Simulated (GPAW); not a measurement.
Two runs on WS2 (Tungstenite).

The database entry behind the starting cell differs from later determinations by our own check (an axis about 1.4 % long against later determinations), so it need not match the best structure at ambient conditions.

```xyz
6
Lattice="3.1800 0.0000 0.0000 -1.5900 2.7540 0.0000 0.0000 0.0000 12.5000" Properties=species:S:1:pos:R:3 pbc="T T T"
W     0.0000    1.8360    3.1250
W     1.5900    0.9180    9.3750
S     0.0000    1.8360    7.8125
S     1.5900    0.9180    1.5625
S     0.0000    1.8360   10.9375
S     1.5900    0.9180    4.6875
```

The cell and positions come from the Crystallography Open Database and are kept as given unless a step says otherwise. Spin-orbit coupling is left out unless a run names it.

The first (GPAW, one-shot HSE06 on LDA, PAW, 6×6×2 mesh, static) moved the gap on the mesh from 0.97 eV to 1.49 eV.

What gap does the second give (GPAW, G0W0 on LDA, PAW, 6×6×2 mesh, 326 bands, screening to 120 eV, Godby-Needs plasmon pole)?

1.41 eV, that is −0.08 eV from the first. The hybrid holds a fixed share of exchange, while G0W0 computes the screening of this system.

These stock PAW sets were not made for GW; the filled d or f shell of W lies in the frozen core, which bears on start and correction.

In the G0W0 run levels were corrected at 3 k points alone, so a gap called «on the mesh» is the least over those, and an edge elsewhere would be missed.

Measured cost of this study's runs, whether or not they are used above (GPAW, WS2, 6 atoms, cutoff 450 eV), all on 4 MPI ranks of Intel Xeon Platinum 8375C at 2.90GHz (Ice Lake), shared host:

| run | level | k-mesh | bands | screening cutoff | frequencies | wall time |
| --- | --- | --- | --- | --- | --- | --- |
| SCF | LDA | 9×9×2 | – | – | – | 11 s |
| states at fixed density | LDA | 6×6×2 | 713 | – | – | 47 s |
| G0W0 | LDA | 6×6×2 | 326 | 120 eV | plasmon pole | 8.7 min |
| hybrid levels | HSE06 on LDA | 6×6×2 | – | – | – | 8.2 s |

Each time is that of one step. Some steps read the files of earlier runs, which need not all be listed here.

[Paths, hosts, dates, memory and timing lines, banners, echoed tables and standing remarks are left out of the program output.]

[Logs are printed without paths, hosts, clocks, repeated set-up lines and the standing remarks that a program may print on its own settings, such as how far it seeks lower states.]

[Runs of the session that timed out or met a known fault of the program may be left out.]

[Hosts, paths, dates, database ids (printed as entryN), source tags and the programs' standing remarks are cut or masked in the printed files.]
